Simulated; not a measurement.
**V_Mg-V_O in MgO (Fm-3m), charge −1**

Wanted: the geometry of V_Mg-V_O at charge −1 in MgO (Fm-3m), and the states that it brings. We take a cell of 54 host atoms with 1 Mg and 1 O taken out.

Method: plane-wave PAW DFT, PBEsol; relaxation and single points of a defect supercell at fixed charge in a uniform background.

This is a report of a sequence of runs, with most program output left out.

## (1) Set-up

The cell holds 52 atoms: 26 Mg and 26 O. Its edges and angles: a = 8.941 Å, b = 8.941 Å, c = 8.941 Å, α = 60.0°, β = 60.0°, γ = 60.0°. It derives from MgO (space group Fm-3m). Nearest the centre at fractional (0.583, 0.583, 0.417): Mg32 at 2.36 Å, Mg44 at 2.36 Å, O43 at 2.36 Å, O31 at 2.36 Å, Mg46 at 2.36 Å, Mg34 at 2.36 Å, O33 at 2.36 Å, O45 at 2.36 Å. The cell carries charge −1.

The host's dielectric constants go in as inputs: 3.24 for the electrons alone, 10.37 with the ions, from a response run on this crystal (DFPT, PBEsol) at that run's own cell.

The cell's shortest repeat is 8.9 Å.

Spin is on, and the cell's moment is fixed at 1 μB.

## (2) Relaxation, PBEsol

Random displacements of about 0.05 Å break the site symmetry at the start, so that the relaxation can reach a distorted minimum if there is one. Forces are taken at the zone centre alone. The cell holds 1 electron more than the neutral one, with a uniform background that keeps it neutral on the whole. The electron count is odd, so at least one spin is unpaired; this run locks the moment at 1 μB.

The input, qm1_M1.relax_smeared/input.yaml:

```yaml
crystal:
  lattice:
    - [0.0, 6.32229854, 6.32229854]
    - [6.32229854, 0.0, 6.32229854]
    - [6.32229854, 6.32229854, 0.0]
  atoms:
    - { symbol: Mg, position: [0.0, 0.0, 0.0] }
    - { symbol: O, position: [0.16666667, 0.16666667, 0.16666667] }
    - { symbol: Mg, position: [0.0, 0.0, 0.33333333] }
    - { symbol: O, position: [0.16666667, 0.16666667, 0.5] }
    - { symbol: Mg, position: [0.0, 0.0, 0.66666667] }
    - { symbol: O, position: [0.16666667, 0.16666667, 0.83333333] }
    - { symbol: Mg, position: [0.0, 0.33333333, 0.0] }
    - { symbol: O, position: [0.16666667, 0.5, 0.16666667] }
    - { symbol: Mg, position: [0.0, 0.33333333, 0.33333333] }
    - { symbol: O, position: [0.16666667, 0.5, 0.5] }
    - { symbol: Mg, position: [0.0, 0.33333333, 0.66666667] }
    - { symbol: O, position: [0.16666667, 0.5, 0.83333333] }
    - { symbol: Mg, position: [0.0, 0.66666667, 0.0] }
    - { symbol: O, position: [0.16666667, 0.83333333, 0.16666667] }
    - { symbol: Mg, position: [0.0, 0.66666667, 0.33333333] }
    - { symbol: O, position: [0.16666667, 0.83333333, 0.5] }
    - { symbol: Mg, position: [0.0, 0.66666667, 0.66666667] }
    - { symbol: O, position: [0.16666667, 0.83333333, 0.83333333] }
    - { symbol: Mg, position: [0.33333333, 0.0, 0.0] }
    - { symbol: O, position: [0.5, 0.16666667, 0.16666667] }
    - { symbol: Mg, position: [0.33333333, 0.0, 0.33333333] }
    - { symbol: O, position: [0.5, 0.16666667, 0.5] }
    - { symbol: Mg, position: [0.33333333, 0.0, 0.66666667] }
    - { symbol: O, position: [0.5, 0.16666667, 0.83333333] }
    - { symbol: Mg, position: [0.33333333, 0.33333333, 0.0] }
    - { symbol: O, position: [0.5, 0.5, 0.16666667] }
    - { symbol: Mg, position: [0.33333333, 0.33333333, 0.33333333] }
    - { symbol: Mg, position: [0.33333333, 0.33333333, 0.66666667] }
    - { symbol: O, position: [0.5, 0.5, 0.83333333] }
    - { symbol: Mg, position: [0.33333333, 0.66666667, 0.0] }
    - { symbol: O, position: [0.5, 0.83333333, 0.16666667] }
    - { symbol: Mg, position: [0.33333333, 0.66666667, 0.33333333] }
    - { symbol: O, position: [0.5, 0.83333333, 0.5] }
    - { symbol: Mg, position: [0.33333333, 0.66666667, 0.66666667] }
    - { symbol: O, position: [0.5, 0.83333333, 0.83333333] }
    - { symbol: Mg, position: [0.66666667, 0.0, 0.0] }
    - { symbol: O, position: [0.83333333, 0.16666667, 0.16666667] }
    - { symbol: Mg, position: [0.66666667, 0.0, 0.33333333] }
    - { symbol: O, position: [0.83333333, 0.16666667, 0.5] }
    - { symbol: Mg, position: [0.66666667, 0.0, 0.66666667] }
    - { symbol: O, position: [0.83333333, 0.16666667, 0.83333333] }
    - { symbol: Mg, position: [0.66666667, 0.33333333, 0.0] }
    - { symbol: O, position: [0.83333333, 0.5, 0.16666667] }
    - { symbol: Mg, position: [0.66666667, 0.33333333, 0.33333333] }
    - { symbol: O, position: [0.83333333, 0.5, 0.5] }
    - { symbol: Mg, position: [0.66666667, 0.33333333, 0.66666667] }
    - { symbol: O, position: [0.83333333, 0.5, 0.83333333] }
    - { symbol: Mg, position: [0.66666667, 0.66666667, 0.0] }
    - { symbol: O, position: [0.83333333, 0.83333333, 0.16666667] }
    - { symbol: O, position: [0.83333333, 0.83333333, 0.5] }
    - { symbol: Mg, position: [0.66666667, 0.66666667, 0.66666667] }
    - { symbol: O, position: [0.83333333, 0.83333333, 0.83333333] }
  host:
    repeats: [3, 3, 3]
    atoms:
      - { symbol: Mg, position: [0.0, 0.0, 0.0] }
      - { symbol: O, position: [0.5, 0.5, 0.5] }
total_charge: -1
basis:
  ecutwfc: 420
  xc_grid: 2
hamiltonian:
  xc: pbesol
  pseudopotentials: { kind: paw, paw: { folder: soft_1 }, xc_functional: pbe }
kpoints:
  mp_grid: { grid: [1, 1, 1] }
magnetization:
  spin_polarized: true
  initial_magnetization: 1
  spin_locking: { lock_magnetization: hard }
scf:
  occupations: { method: fermi_dirac, width: 0.01 }
  max_iter: 60
output:
  forces: true
  charged_corrections:
    epsilon: 3.24
    static_epsilon: 10.37
    defect_position: [0.583333, 0.583333, 0.416667]
relax:
  f_tol: 0.01
  max_steps: 80
  random_displacement: { amplitude: 0.05, seed: 3367 }
checkpoint:
  write: "../qm1_M1.relax_smeared.run"
  compress: false
  write_wavefunctions: true
  write_every: 100000
```

Started as:

```bash
$ dft run input.yaml --threads 4 --pin off --max-ram 7536MiB --backend cpu --events-out ev --progress --plain --runs-dir out
```

The job ended after 27 s (4 threads of Arm Neoverse V2, shared host; peak memory 1.1 GiB).

Relaxation path:

| step | energy less that of the first step (eV) | largest force component (eV/Å) |
| --- | --- | --- |
| 1 | 0.0000 | 1.8266 |
| 2 | -1.6484 | 0.8098 |
| 3 | -2.0541 | 0.1782 |
| 4 | -2.0652 | 0.0170 |
| 5 | -2.0653 | 0.0004 |

The atoms that moved most (Å, from the sites as typed, ahead of the random displacement, the mean shift of all atoms taken out):

| atom | dx | dy | dz | length |
| --- | --- | --- | --- | --- |
| O45 | 0.000 | 0.131 | -0.015 | 0.132 |
| O43 | -0.131 | 0.000 | -0.015 | 0.132 |
| O31 | 0.000 | -0.131 | -0.015 | 0.132 |
| O33 | 0.131 | 0.000 | -0.015 | 0.132 |
| O49 | 0.000 | 0.000 | 0.116 | 0.116 |
| Mg46 | 0.000 | 0.090 | 0.046 | 0.101 |
| Mg34 | 0.090 | 0.000 | 0.046 | 0.101 |
| Mg44 | -0.090 | 0.000 | 0.046 | 0.101 |

The largest force component ends at 0.0004 eV/Å, within the tolerance of 0.01 eV/Å. The energy fell by 2.07 eV, counted from the randomly displaced start.

The atoms nearest to the centre after the run:

| atom | distance (Å) |
| --- | --- |
| Mg46 | 2.412 |
| Mg44 | 2.417 |
| Mg34 | 2.417 |
| Mg32 | 2.422 |
| O45 | 2.463 |
| O43 | 2.468 |
| O33 | 2.468 |
| O31 | 2.473 |

## (3) Levels and charges at this geometry

Defect states can disperse in a cell of this size, so the energy is taken again at a 2×2×2 shifted mesh, on the relaxed structure. This run also reports how far each state near the gap is spread, and the spin density at the nuclei.

The sampling is now a 2×2×2 shifted mesh.

The input, qm1_M1.point/input.yaml:

```yaml
crystal:
  checkpoint: "../qm1_M1.relax_smeared.run"
  host: checkpoint
total_charge: -1
basis:
  ecutwfc: 420
  xc_grid: 2
hamiltonian:
  xc: pbesol
  pseudopotentials: { kind: paw, paw: { folder: soft_1 }, xc_functional: pbe }
kpoints:
  mp_grid: { grid: [2, 2, 2], shift: [0.5, 0.5, 0.5] }
magnetization:
  spin_polarized: true
  initial_magnetization: 1
  spin_locking: { lock_magnetization: hard }
scf:
  occupations: { method: fermi_dirac, width: 0.01 }
  max_iter: 60
output:
  forces: true
  eigenvalues: true
  charged_corrections:
    epsilon: 3.24
    static_epsilon: 10.37
    defect_position: [0.583333, 0.583333, 0.416667]
  eigenstates: { localisation: true }
  populations: true
  efg: {}
  band_densities: [{ bands: [v1, v1] }, { bands: [c1, c1] }]
  write_density: true
  write_potential: true
  volumetric_format: npy
checkpoint:
  read: "../qm1_M1.relax_smeared.run"
  write: "../qm1_M1.point.run"
  compress: false
  write_wavefunctions: false
  write_every: 100000
```

Run time: 65 s. Hardware: 4 threads; peak memory 2.7 GiB.

Under PBEsol at a 2×2×2 shifted mesh the largest force component on this structure is 0.16 eV/Å, so it isn't at rest in these settings.

From eigenstates.tsv, first k-point; energies on the run's zero. The participation number counts the atoms that a state is spread over, of 52; bands count from 0.

| spin | band | energy (eV) | occupation | participation | largest share on | share |
| --- | --- | --- | --- | --- | --- | --- |
| down | 202 | 7.086 | 1.00 | 22.7 | O49 | 0.07 |
| down | 203 | 7.101 | 1.00 | 13.7 | O31 | 0.12 |
| down | 204 | 7.241 | 1.00 | 10.8 | O49 | 0.18 |
| down | 205 | 7.480 | 1.00 | 9.6 | O31 | 0.19 |
| down | 206 | 7.540 | 1.00 | 8.2 | O33 | 0.21 |
| down | 207 | 7.540 | 1.00 | 6.6 | O49 | 0.34 |
| down | 208 | 10.987 | 0.00 | 13.8 | Mg28 | 0.12 |
| down | 209 | 13.046 | 0.00 | 48.2 | Mg28 | 0.04 |
| down | 210 | 14.288 | 0.00 | 41.5 | Mg34 | 0.05 |
| down | 211 | 14.699 | 0.00 | 24.7 | Mg34 | 0.07 |
| down | 212 | 14.880 | 0.00 | 38.4 | Mg28 | 0.06 |
| up | 203 | 7.093 | 1.00 | 13.6 | O31 | 0.12 |
| up | 204 | 7.226 | 1.00 | 11.0 | O49 | 0.19 |
| up | 205 | 7.465 | 1.00 | 9.2 | O31 | 0.20 |
| up | 206 | 7.524 | 1.00 | 8.3 | O33 | 0.21 |
| up | 207 | 7.535 | 1.00 | 6.5 | O49 | 0.34 |
| up | 208 | 9.652 | 1.00 | 11.6 | Mg28 | 0.14 |
| up | 209 | 12.849 | 0.00 | 50.3 | O6 | 0.03 |
| up | 210 | 13.991 | 0.00 | 24.7 | Mg34 | 0.08 |
| up | 211 | 14.228 | 0.00 | 15.0 | Mg34 | 0.11 |
| up | 212 | 14.612 | 0.00 | 28.6 | Mg28 | 0.09 |
| up | 213 | 14.971 | 0.00 | 44.4 | Mg28 | 0.04 |

Under PBEsol at the first k-point of a 2×2×2 shifted mesh, the highest filled state is spin up, spread over 12 of 52 atoms, and the lowest empty one, 1.34 eV above it, is spin down, spread over 14 of 52 atoms.

Valence electrons by atom (Löwdin), nearest atoms first, with the excess over far atoms of the same element, which can also hold differences between inequivalent host sites (the log counts sites from 0):

| atom | distance from the centre (Å) | electrons | excess |
| --- | --- | --- | --- |
| Mg46 | 2.41 | 8.551 | 0.075 |
| Mg44 | 2.42 | 8.551 | 0.075 |
| Mg34 | 2.42 | 8.551 | 0.075 |
| Mg32 | 2.42 | 8.551 | 0.075 |
| O45 | 2.46 | 7.393 | 0.006 |
| O43 | 2.47 | 7.393 | 0.006 |
| O33 | 2.47 | 7.393 | 0.006 |
| O31 | 2.47 | 7.393 | 0.006 |

The atoms' spheres hold 0.26 of the 1 μB, none over 0.03 μB.

Contact couplings A = (2/3) μ0 ge μB gN μN ρs / (2S h), for each element's most abundant magnetic isotope:

| atom | isotope | distance from the centre (Å) | contact spin density (e/Å³) | A (MHz) |
| --- | --- | --- | --- | --- |
| O10 | 17O | 3.76 | 0.228 | -20.5 |
| O22 | 17O | 3.75 | 0.228 | -20.5 |
| Mg28 | 25Mg | 3.22 | 0.499 | -20.3 |
| O12 | 17O | 3.75 | 0.225 | -20.2 |
| O24 | 17O | 3.75 | 0.225 | -20.2 |
| O29 | 17O | 3.14 | 0.189 | -17.0 |
| O26 | 17O | 3.15 | 0.188 | -16.9 |
| O16 | 17O | 3.15 | 0.184 | -16.5 |
| O39 | 17O | 3.14 | 0.184 | -16.5 |
| Mg34 | 25Mg | 2.42 | 0.402 | -16.3 |

Spin density in the ac plane at fractional y = 0.583, through the centre.

Values in e/Å³, 13 rows by 16 columns, each cell a mean:
```
0.001 0.001 0.000 0.000 0.000 0.000 0.001 0.001 0.001 0.001 0.000 0.000 0.000 0.000 0.000 0.001
0.001 0.002 0.000 0.000 0.000 0.000 0.000 0.001 0.001 0.001 0.000 0.000 0.000 0.000 0.000 0.001
0.000 0.000 0.002 0.002 0.000 0.000 0.000 0.002 0.001 0.000 0.000 0.000 0.000 0.000 0.000 0.000
0.000 0.000 0.001 0.001 0.000 0.003 0.003 0.001 0.000 0.000 0.000 0.000 0.000 0.000 0.000 0.000
0.000 0.000 0.000 0.001 0.009 0.023 0.027 0.018 0.006 0.001 0.000 0.000 0.000 0.000 0.000 0.000
0.001 0.000 0.000 0.001 0.014 0.040 0.057 0.049 0.026 0.008 0.001 0.000 0.000 0.000 0.000 0.001
0.002 0.001 0.002 0.002 0.008 0.036 0.062 0.061 0.040 0.018 0.005 0.000 0.001 0.000 0.001 0.001
0.001 0.001 0.000 0.001 0.001 0.015 0.043 0.054 0.040 0.021 0.008 0.001 0.000 0.000 0.000 0.000
0.000 0.000 0.000 0.000 0.000 0.001 0.011 0.025 0.026 0.016 0.007 0.002 0.000 0.000 0.000 0.000
0.000 0.000 0.000 0.000 0.000 0.000 0.000 0.002 0.006 0.006 0.003 0.000 0.000 0.000 0.000 0.000
0.000 0.000 0.000 0.000 0.000 0.000 0.000 0.002 0.001 0.000 0.000 0.000 0.001 0.000 0.000 0.000
0.000 0.000 0.000 0.000 0.000 0.000 0.001 0.001 0.000 0.000 0.000 0.000 0.000 0.000 0.000 0.000
0.000 0.000 0.000 0.000 0.000 0.000 0.001 0.001 0.001 0.000 0.000 0.000 0.000 0.000 0.001 0.001
```
Columns run along a (8.9 Å), rows up along c (8.9 Å).

Electrostatic potential energy in the ac plane at fractional y = 0.583, through the centre. With pseudopotentials it is smooth inside the atoms' cores, unlike the true potential.

Ten even steps from '0' (-16 eV) to '9' (15 eV), each cell a mean:
```
5457888763367888754578887
8778888887678888877788888
8888888888778888888788888
8864688888745888888547888
7862277777732687788525877
3676477645765676457756764
0157887511578875103788862
0037888630368886200588874
4246888865567888632578887
7777888887778898876678888
8877888888888899988788888
8863688888899999999768888
7872278777899999999856877
4676477656789999999988764
0268887522578999999999861
0047888620368999999999873
4357888764467899999999986
7677888887678899999999988
8877888888778888999999988
8864688888735888889889888
7762377777732687678757876
3576577545775676336766763
0168887400578885102688861
0047888610268887300578874
```
Columns run along a (8.9 Å; values clipped at the 3rd and 97th percentile), rows up along c (8.9 Å).

Valence density in the ac plane at fractional y = 0.583, through the centre. It is the smooth field of the valence electrons, not physical close to the nuclei.

Ten even steps from '0' (0.0 e/Å³) to '9' (1.7 e/Å³), each cell a mean:
```
1100000002100000011000000
0111000001110000001100000
0133100001332000012321000
0257510001475200013673100
0159941001489510012696210
1125742111246521111366311
6312321122112211341122212
7610111013100110384101101
1210000000000000022100000
0111000000000000011110000
0233200000000000012321000
0257520000000000002463100
0149941000000000001365210
1125742100000000000134211
6211221121000000000011113
7410010023100000000000002
1210000001100000000000000
0111000001110000000000000
1233100001332100001110000
1267510001476210002342000
0259831001389510012464200
2125641111246521111355311
7312221144112211473123213
6410010137200100264101101
```
Columns run along a (8.9 Å), rows up along c (8.9 Å).

## (4) Another attempt

The same state is set up once more, with less care.

The input, qm1_M1.try0/input.yaml:

```yaml
crystal:
  lattice:
    - [0.0, 6.32229854, 6.32229854]
    - [6.32229854, 0.0, 6.32229854]
    - [6.32229854, 6.32229854, 0.0]
  atoms:
    - { symbol: Mg, position: [-0.00098452, -5.232e-05, 6.549e-05] }
    - { symbol: O, position: [0.16615067, 0.16708683, 0.16589016] }
[... 6 atom lines left out ...]
    - { symbol: Mg, position: [-0.00868266, 0.34186407, 0.33295459] }
[... 11 atom lines left out ...]
    - { symbol: Mg, position: [0.34092551, -0.00774335, 0.3329544] }
[... 9 atom lines left out ...]
    - { symbol: O, position: [0.48797534, 0.84302705, 0.15698702] }
    - { symbol: Mg, position: [0.32943363, 0.67787038, 0.32214231] }
    - { symbol: O, position: [0.487973, 0.84302545, 0.51110133] }
    - { symbol: Mg, position: [0.32942661, 0.67787265, 0.66964867] }
[... 8 atom lines left out ...]
    - { symbol: O, position: [0.84209, 0.4889107, 0.1569862] }
    - { symbol: Mg, position: [0.67693515, 0.33036238, 0.32214088] }
    - { symbol: O, position: [0.84209156, 0.48890988, 0.51110171] }
    - { symbol: Mg, position: [0.67693836, 0.33036339, 0.66964796] }
[... 1 atom line left out ...]
    - { symbol: Mg, position: [0.666125, 0.6670571, 0.00775603] }
[... 2 atom lines left out ...]
    - { symbol: Mg, position: [0.66612202, 0.66705925, 0.6581502] }
    - { symbol: O, position: [0.83310459, 0.83404033, 0.83259915] }
  host:
    repeats: [3, 3, 3]
    atoms:
      - { symbol: Mg, position: [0.0, 0.0, 0.0] }
      - { symbol: O, position: [0.5, 0.5, 0.5] }
total_charge: -1
basis:
  ecutwfc: 30
  xc_grid: 2
hamiltonian:
  xc: pbesol
  pseudopotentials: { kind: paw, paw: { folder: soft_1 }, xc_functional: pbe }
kpoints:
  mp_grid: { grid: [1, 1, 1] }
magnetization:
  spin_polarized: true
  initial_magnetization: 1
  spin_locking: { lock_magnetization: hard }
scf:
  occupations: { method: fermi_dirac, width: 0.01 }
  max_iter: 75
output:
  forces: true
  eigenvalues: true
  charged_corrections:
    epsilon: 3.24
    static_epsilon: 10.37
    defect_position: [0.583333, 0.583333, 0.416667]
```

Run time: 0.06 s. Hardware: 4 threads; peak memory 0.062 GiB.

The program refused the input before any cycle.

The program's message: “Error: inconsistent input (basis.ecutwfc, kpoints): the smallest per-k basis holds n_pw = 169 plane waves (k-point 0, counted from 0 among those solved) but the deck needs at least 210 band(s) per cha …”

The fault put into the input: a cutoff far too low.

What was changed: basis.ecutwfc = 30 (was 420).

From the caveats of place-levels on the PBEsol run of this state at a 2×2×2 shifted mesh, each cut to its opening words:

- charge −1 (1 μB): its alignment with the host at atomic sites is doubtful: the cell is too small to show whether the defect's potential has decayed: take a larger one
- charge −1 (1 μB): the far atoms show a dipole or second moment of the defect's charge, for which the correction takes or leaves out 2.685 eV: further moments aren't read, and [...]

## (5) Summary of results

| Quantity | Value |
| --- | --- |
| charge | −1 |
| total moment | 1.00 μB, locked in the input |
| energy gained in the first finished relaxation of this state as set up | 2.07 eV, from the randomly displaced start |
| largest displacement from the ideal sites | 0.13 Å |
| atoms nearest to the centre | Mg 2.41, Mg 2.42, Mg 2.42, Mg 2.42, O 2.46, O 2.47, O 2.47, O 2.47 Å |
| highest filled state at the first k-point | spin up, spread over 12 of 52 atoms |
| lowest empty state at the first k-point | 1.34 eV above it, spin down, spread over 14 of 52 atoms |

At charge −1 the cell relaxes by 2.07 eV from its start (a figure that depends in part on that start) in its first finished relaxation; after the last one (PBEsol) atoms stand up to 0.13 Å from the ideal sites; at the first k-point the highest filled state is spread over 12 of 52 atoms and the lowest empty one lies 1.34 eV above it. place-levels (PBEsol) holds charge −1 at 1 μB. The energy fell by 2.065 eV from the randomly displaced start; against the sites as typed, O45 ends farthest off, by 0.13 Å, once the mean shift is taken out. Against a neutral run at the same places, place-levels reads the difference in charge as narrow (0.79 Å where it is widest against the cell, wide from 1.26 Å); the carrier so read can be that of either run. What this leaves open: the images are only 8.9 Å apart; PBEsol makes the gap too small and tends to spread out bound carriers; force components of up to 0.16 eV/Å remain in a run at the final settings.

[Logs are printed without paths, hosts, clocks, repeated set-up lines and the standing remarks that a program may print on its own settings, such as how far it seeks lower states.]

[Hosts, paths, dates, database ids (printed as entryN), source tags and the programs' standing remarks are cut or masked in the printed files.]

[A defect's name tells the site on which it was built; relaxed atoms can leave that site.]

[For some hosts the program warned that the k-mesh of the response run may be too coarse for force constants and the static dielectric constant; such warnings are not shown here.]
